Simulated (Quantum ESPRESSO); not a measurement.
# LiH (Fm-3m): what a setting does to the phonons, part 6 of 8

Which settings are enough for the phonons of LiH (Fm-3m)?

Quantum ESPRESSO 7.5; DFT LDA, scalar-relativistic, plane waves, PseudoDojo norm-conserving pseudopotentials.

So far. Step 41 (Linear response at Γ, ecutrho 740 Ry): The highest optical mode without the LO-TO term lies at 647.5 cm⁻¹, +0.0 from the run before. The relaxed cell has a = 3.909 Å (conventional setting).

The database entry behind the starting cell differs from later determinations by our own check (the deuteride, about 0.2 % short), so it need not match the best structure at ambient conditions.

## Step 42: Self-consistent run for the response, ecutrho 888 Ry

scf.in reads:

```
&control
   calculation = 'scf'
   prefix = 'x'
   outdir = './tmp'
   pseudo_dir = './pseudo'
   tprnfor = .true.
   tstress = .true.
/
&system
   ibrav = 0
   nat = 2
   ntyp = 2
   ecutwfc = 74.0
   ecutrho = 888.0
   occupations = 'fixed'
   nbnd = 4
/
&electrons
   conv_thr = 1.0d-12
   mixing_beta = 0.7
   electron_maxstep = 100
/
ATOMIC_SPECIES
 Li      6.9400  Li.upf
 H       1.0080  H.upf
CELL_PARAMETERS angstrom
    -1.954647871    0.000000000    1.954647871
     0.000000000    1.954647871    1.954647871
    -1.954647871    1.954647871    0.000000000
ATOMIC_POSITIONS crystal
 Li     0.000000000   0.000000000   0.000000000
 H      0.500000000   0.500000000   0.500000000
K_POINTS automatic
 12 12 12 0 0 0
```

Launch:

```console
> OMP_NUM_THREADS=1 mpirun -n 4 pw.x -nk 4 -in scf.in > scf.out
```

The program printed:

```text
[banners, grids, parts of the stress and lines that vanish by symmetry left out]
[banner, memory and clock lines left out]
Program PWSCF v.7.5

[...]
kinetic-energy cutoff     =      74.0000  Ry
     charge density cutoff     =     888.0000  Ry
     scf convergence threshold =      1.0E-12
[...]
Exchange-correlation= SLA  PW   NOGX NOGC
                           (   1   4   0   0   0   0   0)
[...]
48 Sym. Ops., with inversion, found
[...]
number of k points=    72
[...]
End of self-consistent calculation
[...]
highest occupied, lowest unoccupied level (ev):     1.0406    3.5849
!    total energy              =     -15.45007258 Ry
[...]
convergence has been achieved in   8 iterations
[...]
atom    1 type  1   force =    -0.00000000   -0.00000000   -0.00000000
     atom    2 type  2   force =     0.00000000    0.00000000    0.00000000
     Total force =     0.000000     Total SCF correction =     0.000000
[...]
total   stress  (Ry/bohr**3)                   (kbar)     P=       -0.43
[...]
XML data file, charge density, pseudopotentials, collected wavefunctions
```

Wall time 2.1 s (4 MPI ranks of Arm Neoverse V1, shared host).

## Step 43: Linear response at Γ, ecutrho 888 Ry

It starts from a fresh copy of the ground state of step 42.

ph.in reads:

```
phonons
&inputph
   prefix = 'x'
   outdir = './tmp'
   fildyn = 's.dyn'
   tr2_ph = 1.0d-18
   epsil = .true.
/
0.000000000000 0.000000000000 0.000000000000
```

Launch:

```console
> OMP_NUM_THREADS=1 mpirun -n 4 ph.x -nk 4 -in ph.in > ph.out
```

The program printed:

```text
[banners, grids, parts of the stress and lines that vanish by symmetry left out]
[banner, memory and clock lines left out]
Program PHONON v.7.5

[...]
Exchange-correlation= PW
                           (   1   4   0   0   0   0   0)
[...]
kinetic-energy cut-off    =      74.0000  Ry
     charge density cut-off    =     888.0000  Ry
     convergence threshold     =      1.0E-18
[...]
Exchange-correlation= PW
                           (   1   4   0   0   0   0   0)
[...]
q = (   0.0000000   0.0000000   0.0000000 )
     49 Sym.Ops. (with q -> -q+G )
     G cutoff =  613.7875  (  45071 G-vectors)     FFT grid: ( 50, 50, 50)
     G cutoff =  204.5958  (   8657 G-vectors)  smooth grid: ( 30, 30, 30)
     number of k points=    72
[...]
Mode symmetry, O_h (m-3m)  point group:
[...]
Dielectric constant
[...]
End of electric fields calculation
          Dielectric constant in cartesian axis
[...]
Ey  (        0.00000        1.02671       -0.00000 )
      Ez  (       -0.00000       -0.00000        1.02671 )
           atom    2  H     Mean Z*:       -1.02746
      Ex  (       -1.02746       -0.00000       -0.00000 )
      Ey  (       -0.00000       -1.02746       -0.00000 )
      Ez  (       -0.00000       -0.00000       -1.02746 )
          Effective charges Sum: Mean:       -0.00075
[...]
Effective charges (d Force / dE) in cartesian axis with asr applied:
           atom    1  Li    Mean Z*:        1.02709
[...]
atom    2  H     Mean Z*:       -1.02709
[...]
q = (    0.000000000   0.000000000   0.000000000 )
[...]
freq (    1) =      -0.094786 [THz] =      -3.161710 [cm-1]
     freq (    2) =      -0.094786 [THz] =      -3.161710 [cm-1]
     freq (    3) =      -0.094786 [THz] =      -3.161710 [cm-1]
     freq (    4) =      19.411617 [THz] =     647.501830 [cm-1]
     freq (    5) =      19.411617 [THz] =     647.501830 [cm-1]
     freq (    6) =      19.411617 [THz] =     647.501830 [cm-1]
[...]
Mode symmetry, O_h (m-3m)  point group:
     freq (   1-   3) =         -3.2  [cm-1]   --> T_1u G_15  G_4- I
     freq (   4-   6) =        647.5  [cm-1]   --> T_1u G_15  G_4- I
```

The job ended after 18 s (4 MPI ranks; 73 s of CPU time).

The highest optical mode without the LO-TO term lies at 647.5 cm⁻¹, +0.0 from the run before.

## Step 44: The series together: ecutrho/ecutwfc

No sum rule. Series, by row:

| ecutrho/ecutwfc | mode 1 (cm⁻¹) | mode 2 (cm⁻¹) | mode 3 (cm⁻¹) | mode 4 (cm⁻¹) | mode 5 (cm⁻¹) | mode 6 (cm⁻¹) | mean ε∞ | pressure (GPa) | CPU time (s) |
| --- | --- | --- | --- | --- | --- | --- | --- | --- | --- |
| 4 | 1.09 | 1.09 | 1.09 | 647.5 | 647.5 | 647.5 | 5.01 | -0.04 | 59.7 |
| 6 | 1.08 | 1.08 | 1.08 | 647.5 | 647.5 | 647.5 | 5.01 | -0.04 | 64.2 |
| 8 | -3.16 | -3.16 | -3.16 | 647.5 | 647.5 | 647.5 | 5.01 | -0.04 | 72 |
| 10 | -3.16 | -3.16 | -3.16 | 647.5 | 647.5 | 647.5 | 5.01 | -0.04 | 74 |
| 12 | -3.16 | -3.16 | -3.16 | 647.5 | 647.5 | 647.5 | 5.01 | -0.04 | 80.9 |

Shifts of the modes along the series. The frequency less that of the tightest run, optical mode 1 stays at 0 cm⁻¹ for ecutrho/ecutwfc from 4 to 12.

The optical modes lie up to 0.0 cm⁻¹ from the reference run of the series, and 0.00 cm⁻¹ in the run next to it. These are the frequencies of ph.x before the sum rule.

## Step 45: Self-consistent run for the response, conv_thr 0.0001 Ry

Edit scf.in of step 42 so:

```diff
@@ -13,3 +13,2 @@
    ecutwfc = 74.0
-   ecutrho = 888.0
    occupations = 'fixed'
@@ -18,3 +17,3 @@
 &electrons
-   conv_thr = 1.0d-12
+   conv_thr = 1.0d-04
    mixing_beta = 0.7
```

Launch:

```console
> OMP_NUM_THREADS=1 mpirun -n 4 pw.x -nk 4 -in scf.in > scf.out
```

The program printed:

```text
[banners, grids, parts of the stress and lines that vanish by symmetry left out]
[banner, memory and clock lines left out]
Program PWSCF v.7.5

[...]
kinetic-energy cutoff     =      74.0000  Ry
     charge density cutoff     =     296.0000  Ry
     scf convergence threshold =      1.0E-04
[...]
Exchange-correlation= SLA  PW   NOGX NOGC
                           (   1   4   0   0   0   0   0)
[...]
48 Sym. Ops., with inversion, found
[...]
number of k points=    72
[...]
End of self-consistent calculation
[...]
highest occupied, lowest unoccupied level (ev):     1.0441    3.5815
!    total energy              =     -15.45007214 Ry
[...]
convergence has been achieved in   3 iterations
[...]
atom    1 type  1   force =     0.00000000   -0.00000000    0.00000000
     atom    2 type  2   force =     0.00000000    0.00000000    0.00000000
     Total force =     0.000000     Total SCF correction =     0.000000
[...]
total   stress  (Ry/bohr**3)                   (kbar)     P=        0.10
[...]
XML data file, charge density, pseudopotentials, collected wavefunctions
```

Elapsed: 1.3 s, on 4 MPI ranks.

## Step 46: Zone-centre response, conv_thr 0.0001 Ry

A loose ground state leaves noise in the wavefunctions that the response inherits.

It starts from a fresh copy of the ground state of step 45.

ph.in is that of step 43.

Launch:

```console
> OMP_NUM_THREADS=1 mpirun -n 4 ph.x -nk 4 -in ph.in > ph.out
```

The program printed:

```text
[banners, grids, parts of the stress and lines that vanish by symmetry left out]
[banner, memory and clock lines left out]
Program PHONON v.7.5

[...]
Exchange-correlation= PW
                           (   1   4   0   0   0   0   0)
[...]
kinetic-energy cut-off    =      74.0000  Ry
     charge density cut-off    =     296.0000  Ry
     convergence threshold     =      1.0E-18
[...]
Exchange-correlation= PW
                           (   1   4   0   0   0   0   0)
[...]
q = (   0.0000000   0.0000000   0.0000000 )
     49 Sym.Ops. (with q -> -q+G )
     G cutoff =  204.5958  (   8657 G-vectors)     FFT grid: ( 30, 30, 30)
     number of k points=    72
[...]
Mode symmetry, O_h (m-3m)  point group:
[...]
Dielectric constant
[...]
End of electric fields calculation
          Dielectric constant in cartesian axis
          (       5.015781637      -0.000000000      -0.000000000 )
[...]
Ey  (        0.00000        1.02748       -0.00000 )
      Ez  (        0.00000       -0.00000        1.02748 )
           atom    2  H     Mean Z*:       -1.02859
      Ex  (       -1.02859       -0.00000       -0.00000 )
      Ey  (       -0.00000       -1.02859        0.00000 )
      Ez  (       -0.00000        0.00000       -1.02859 )
          Effective charges Sum: Mean:       -0.00111
[...]
Effective charges (d Force / dE) in cartesian axis with asr applied:
           atom    1  Li    Mean Z*:        1.02804
[...]
atom    2  H     Mean Z*:       -1.02804
[...]
q = (    0.000000000   0.000000000   0.000000000 )
[...]
freq (    1) =       3.310859 [THz] =     110.438366 [cm-1]
     freq (    2) =       3.310859 [THz] =     110.438366 [cm-1]
     freq (    3) =       3.310859 [THz] =     110.438366 [cm-1]
     freq (    4) =      19.426661 [THz] =     648.003643 [cm-1]
     freq (    5) =      19.426661 [THz] =     648.003643 [cm-1]
     freq (    6) =      19.426661 [THz] =     648.003643 [cm-1]
[...]
Mode symmetry, O_h (m-3m)  point group:
     freq (   1-   3) =        110.4  [cm-1]   --> T_1u G_15  G_4- I
     freq (   4-   6) =        648.0  [cm-1]   --> T_1u G_15  G_4- I
```

Wall time 13 s (4 MPI ranks).

## Step 47: Ground state, conv_thr 1e-06 Ry

Edit scf.in of step 45 so:

```diff
@@ -17,3 +17,3 @@
 &electrons
-   conv_thr = 1.0d-04
+   conv_thr = 1.0d-06
    mixing_beta = 0.7
```

Launch:

```console
> OMP_NUM_THREADS=1 mpirun -n 4 pw.x -nk 4 -in scf.in > scf.out
```

The program printed:

```text
[banners, grids, parts of the stress and lines that vanish by symmetry left out]
[banner, memory and clock lines left out]
Program PWSCF v.7.5

[...]
kinetic-energy cutoff     =      74.0000  Ry
     charge density cutoff     =     296.0000  Ry
     scf convergence threshold =      1.0E-06
[...]
Exchange-correlation= SLA  PW   NOGX NOGC
                           (   1   4   0   0   0   0   0)
[...]
48 Sym. Ops., with inversion, found
[...]
number of k points=    72
[...]
End of self-consistent calculation
[...]
highest occupied, lowest unoccupied level (ev):     1.0389    3.5845
!    total energy              =     -15.45007255 Ry
[...]
convergence has been achieved in   4 iterations
[...]
atom    1 type  1   force =     0.00000000    0.00000000    0.00000000
     atom    2 type  2   force =    -0.00000000   -0.00000000    0.00000000
     Total force =     0.000000     Total SCF correction =     0.000000
[...]
total   stress  (Ry/bohr**3)                   (kbar)     P=       -0.41
[...]
XML data file, charge density, pseudopotentials, collected wavefunctions
```

Elapsed: 1.4 s, on 4 MPI ranks; 5.2 s of CPU time.

## Step 48: Linear response at Γ, conv_thr 1e-06 Ry

It starts from a fresh copy of the ground state of step 47.

ph.in is that of step 46.

Launch:

```console
> OMP_NUM_THREADS=1 mpirun -n 4 ph.x -nk 4 -in ph.in > ph.out
```

The program printed:

```text
[banners, grids, parts of the stress and lines that vanish by symmetry left out]
[banner, memory and clock lines left out]
Program PHONON v.7.5

[...]
Exchange-correlation= PW
                           (   1   4   0   0   0   0   0)
[...]
kinetic-energy cut-off    =      74.0000  Ry
     charge density cut-off    =     296.0000  Ry
     convergence threshold     =      1.0E-18
[...]
Exchange-correlation= PW
                           (   1   4   0   0   0   0   0)
[...]
q = (   0.0000000   0.0000000   0.0000000 )
     49 Sym.Ops. (with q -> -q+G )
     G cutoff =  204.5958  (   8657 G-vectors)     FFT grid: ( 30, 30, 30)
     number of k points=    72
[...]
Mode symmetry, O_h (m-3m)  point group:
[...]
Dielectric constant
[...]
End of electric fields calculation
          Dielectric constant in cartesian axis
          (       5.005843821      -0.000000000       0.000000000 )
[...]
Ey  (       -0.00000        1.02649        0.00000 )
      Ez  (       -0.00000        0.00000        1.02649 )
           atom    2  H     Mean Z*:       -1.02668
      Ex  (       -1.02668        0.00000        0.00000 )
      Ey  (        0.00000       -1.02668       -0.00000 )
      Ez  (        0.00000       -0.00000       -1.02668 )
          Effective charges Sum: Mean:       -0.00019
[...]
Effective charges (d Force / dE) in cartesian axis with asr applied:
           atom    1  Li    Mean Z*:        1.02658
[...]
atom    2  H     Mean Z*:       -1.02658
[...]
q = (    0.000000000   0.000000000   0.000000000 )
[...]
freq (    1) =      -1.451711 [THz] =     -48.423862 [cm-1]
     freq (    2) =      -1.451711 [THz] =     -48.423862 [cm-1]
     freq (    3) =      -1.451711 [THz] =     -48.423862 [cm-1]
     freq (    4) =      19.496895 [THz] =     650.346415 [cm-1]
     freq (    5) =      19.496895 [THz] =     650.346415 [cm-1]
     freq (    6) =      19.496895 [THz] =     650.346415 [cm-1]
[...]
Mode symmetry, O_h (m-3m)  point group:
     freq (   1-   3) =        -48.4  [cm-1]   --> T_1u G_15  G_4- I
     freq (   4-   6) =        650.3  [cm-1]   --> T_1u G_15  G_4- I
```

Wall time 13 s (4 MPI ranks); 53 s of CPU time.

## Step 49: Self-consistent run for the response, conv_thr 1e-08 Ry

Edit scf.in of step 47 so:

```diff
@@ -17,3 +17,3 @@
 &electrons
-   conv_thr = 1.0d-06
+   conv_thr = 1.0d-08
    mixing_beta = 0.7
```

Launch:

```console
> OMP_NUM_THREADS=1 mpirun -n 4 pw.x -nk 4 -in scf.in > scf.out
```

The program printed:

```text
[banners, grids, parts of the stress and lines that vanish by symmetry left out]
[banner, memory and clock lines left out]
Program PWSCF v.7.5

[...]
kinetic-energy cutoff     =      74.0000  Ry
     charge density cutoff     =     296.0000  Ry
     scf convergence threshold =      1.0E-08
[...]
Exchange-correlation= SLA  PW   NOGX NOGC
                           (   1   4   0   0   0   0   0)
[...]
48 Sym. Ops., with inversion, found
[...]
number of k points=    72
[...]
End of self-consistent calculation
[...]
highest occupied, lowest unoccupied level (ev):     1.0406    3.5849
!    total energy              =     -15.45007257 Ry
[...]
convergence has been achieved in   5 iterations
[...]
atom    1 type  1   force =    -0.00000000    0.00000000   -0.00000000
     atom    2 type  2   force =     0.00000000   -0.00000000    0.00000000
     Total force =     0.000000     Total SCF correction =     0.000000
[...]
total   stress  (Ry/bohr**3)                   (kbar)     P=       -0.45
[...]
XML data file, charge density, pseudopotentials, collected wavefunctions
```

Run time: 1.5 s. Hardware: 4 MPI ranks; 5.7 s of CPU time.

## Step 50: Linear response at Γ, conv_thr 1e-08 Ry

It starts from a fresh copy of the ground state of step 49.

ph.in is that of step 48.

Launch:

```console
> OMP_NUM_THREADS=1 mpirun -n 4 ph.x -nk 4 -in ph.in > ph.out
```

The program printed:

```text
[banners, grids, parts of the stress and lines that vanish by symmetry left out]
[banner, memory and clock lines left out]
Program PHONON v.7.5

[...]
Exchange-correlation= PW
                           (   1   4   0   0   0   0   0)
[...]
kinetic-energy cut-off    =      74.0000  Ry
     charge density cut-off    =     296.0000  Ry
     convergence threshold     =      1.0E-18
[...]
Exchange-correlation= PW
                           (   1   4   0   0   0   0   0)
[...]
q = (   0.0000000   0.0000000   0.0000000 )
     49 Sym.Ops. (with q -> -q+G )
     G cutoff =  204.5958  (   8657 G-vectors)     FFT grid: ( 30, 30, 30)
     number of k points=    72
[...]
Mode symmetry, O_h (m-3m)  point group:
[...]
Dielectric constant
[...]
End of electric fields calculation
          Dielectric constant in cartesian axis
          (       5.009541104      -0.000000000       0.000000000 )
[...]
Ey  (       -0.00000        1.02670        0.00000 )
      Ez  (        0.00000        0.00000        1.02670 )
           atom    2  H     Mean Z*:       -1.02744
      Ex  (       -1.02744        0.00000        0.00000 )
      Ey  (        0.00000       -1.02744       -0.00000 )
      Ez  (        0.00000       -0.00000       -1.02744 )
          Effective charges Sum: Mean:       -0.00074
[...]
Effective charges (d Force / dE) in cartesian axis with asr applied:
           atom    1  Li    Mean Z*:        1.02707
[...]
atom    2  H     Mean Z*:       -1.02707
[...]
q = (    0.000000000   0.000000000   0.000000000 )
[...]
freq (    1) =      -0.575454 [THz] =     -19.195088 [cm-1]
     freq (    2) =      -0.575454 [THz] =     -19.195088 [cm-1]
     freq (    3) =      -0.575454 [THz] =     -19.195088 [cm-1]
     freq (    4) =      19.414460 [THz] =     647.596667 [cm-1]
     freq (    5) =      19.414460 [THz] =     647.596667 [cm-1]
     freq (    6) =      19.414460 [THz] =     647.596667 [cm-1]
[...]
Mode symmetry, O_h (m-3m)  point group:
     freq (   1-   3) =        -19.2  [cm-1]   --> T_1u G_15  G_4- I
     freq (   4-   6) =        647.6  [cm-1]   --> T_1u G_15  G_4- I
```

Run time: 13 s. Hardware: 4 MPI ranks.

## Step 51: Self-consistent run for the response, conv_thr 1e-10 Ry

Edit scf.in of step 49 so:

```diff
@@ -17,3 +17,3 @@
 &electrons
-   conv_thr = 1.0d-08
+   conv_thr = 1.0d-10
    mixing_beta = 0.7
```

Launch:

```console
> OMP_NUM_THREADS=1 mpirun -n 4 pw.x -nk 4 -in scf.in > scf.out
```

The program printed:

```text
[banners, grids, parts of the stress and lines that vanish by symmetry left out]
[banner, memory and clock lines left out]
Program PWSCF v.7.5

[...]
kinetic-energy cutoff     =      74.0000  Ry
     charge density cutoff     =     296.0000  Ry
     scf convergence threshold =      1.0E-10
[...]
Exchange-correlation= SLA  PW   NOGX NOGC
                           (   1   4   0   0   0   0   0)
[...]
48 Sym. Ops., with inversion, found
[...]
number of k points=    72
[...]
End of self-consistent calculation
[...]
highest occupied, lowest unoccupied level (ev):     1.0406    3.5849
!    total energy              =     -15.45007258 Ry
[...]
convergence has been achieved in   6 iterations
[...]
atom    1 type  1   force =     0.00000000    0.00000000    0.00000000
     atom    2 type  2   force =     0.00000000    0.00000000    0.00000000
     Total force =     0.000000     Total SCF correction =     0.000000
[...]
total   stress  (Ry/bohr**3)                   (kbar)     P=       -0.43
[...]
XML data file, charge density, pseudopotentials, collected wavefunctions
```

Run time: 1.6 s. Hardware: 4 MPI ranks.

## Step 52: Zone-centre response, conv_thr 1e-10 Ry

It starts from a fresh copy of the ground state of step 51.

ph.in is that of step 50.

Launch:

```console
> OMP_NUM_THREADS=1 mpirun -n 4 ph.x -nk 4 -in ph.in > ph.out
```

The program printed:

```text
[banners, grids, parts of the stress and lines that vanish by symmetry left out]
[banner, memory and clock lines left out]
Program PHONON v.7.5

[...]
Exchange-correlation= PW
                           (   1   4   0   0   0   0   0)
[...]
kinetic-energy cut-off    =      74.0000  Ry
     charge density cut-off    =     296.0000  Ry
     convergence threshold     =      1.0E-18
[...]
Exchange-correlation= PW
                           (   1   4   0   0   0   0   0)
[...]
q = (   0.0000000   0.0000000   0.0000000 )
     49 Sym.Ops. (with q -> -q+G )
     G cutoff =  204.5958  (   8657 G-vectors)     FFT grid: ( 30, 30, 30)
     number of k points=    72
[...]
Mode symmetry, O_h (m-3m)  point group:
[...]
Dielectric constant
[...]
End of electric fields calculation
          Dielectric constant in cartesian axis
          (       5.009683335      -0.000000000       0.000000000 )
[...]
Ey  (        0.00000        1.02672       -0.00000 )
      Ez  (        0.00000       -0.00000        1.02672 )
           atom    2  H     Mean Z*:       -1.02747
      Ex  (       -1.02747        0.00000       -0.00000 )
      Ey  (       -0.00000       -1.02747        0.00000 )
      Ez  (        0.00000        0.00000       -1.02747 )
          Effective charges Sum: Mean:       -0.00075
[...]
Effective charges (d Force / dE) in cartesian axis with asr applied:
           atom    1  Li    Mean Z*:        1.02709
[...]
atom    2  H     Mean Z*:       -1.02709
[...]
q = (    0.000000000   0.000000000   0.000000000 )
[...]
freq (    1) =       0.288588 [THz] =       9.626251 [cm-1]
     freq (    2) =       0.288588 [THz] =       9.626251 [cm-1]
     freq (    3) =       0.288588 [THz] =       9.626251 [cm-1]
     freq (    4) =      19.411942 [THz] =     647.512683 [cm-1]
     freq (    5) =      19.411942 [THz] =     647.512683 [cm-1]
     freq (    6) =      19.411942 [THz] =     647.512683 [cm-1]
[...]
Mode symmetry, O_h (m-3m)  point group:
     freq (   1-   3) =          9.6  [cm-1]   --> T_1u G_15  G_4- I
     freq (   4-   6) =        647.5  [cm-1]   --> T_1u G_15  G_4- I
```

Wall time 13 s (4 MPI ranks); 53 s of CPU time.

The highest optical mode without the LO-TO term lies at 647.5 cm⁻¹, -0.1 from the run before; 19 response iterations.

[end of part 6 of 8]

[Host names and launcher messages were left out of these logs when they were recorded.]

[Logs are printed without paths, hosts, clocks, repeated set-up lines and the standing remarks that a program may print on its own settings, such as how far it seeks lower states.]

[Hosts, paths, dates, database ids (printed as entryN), source tags and the programs' standing remarks are cut or masked in the printed files.]
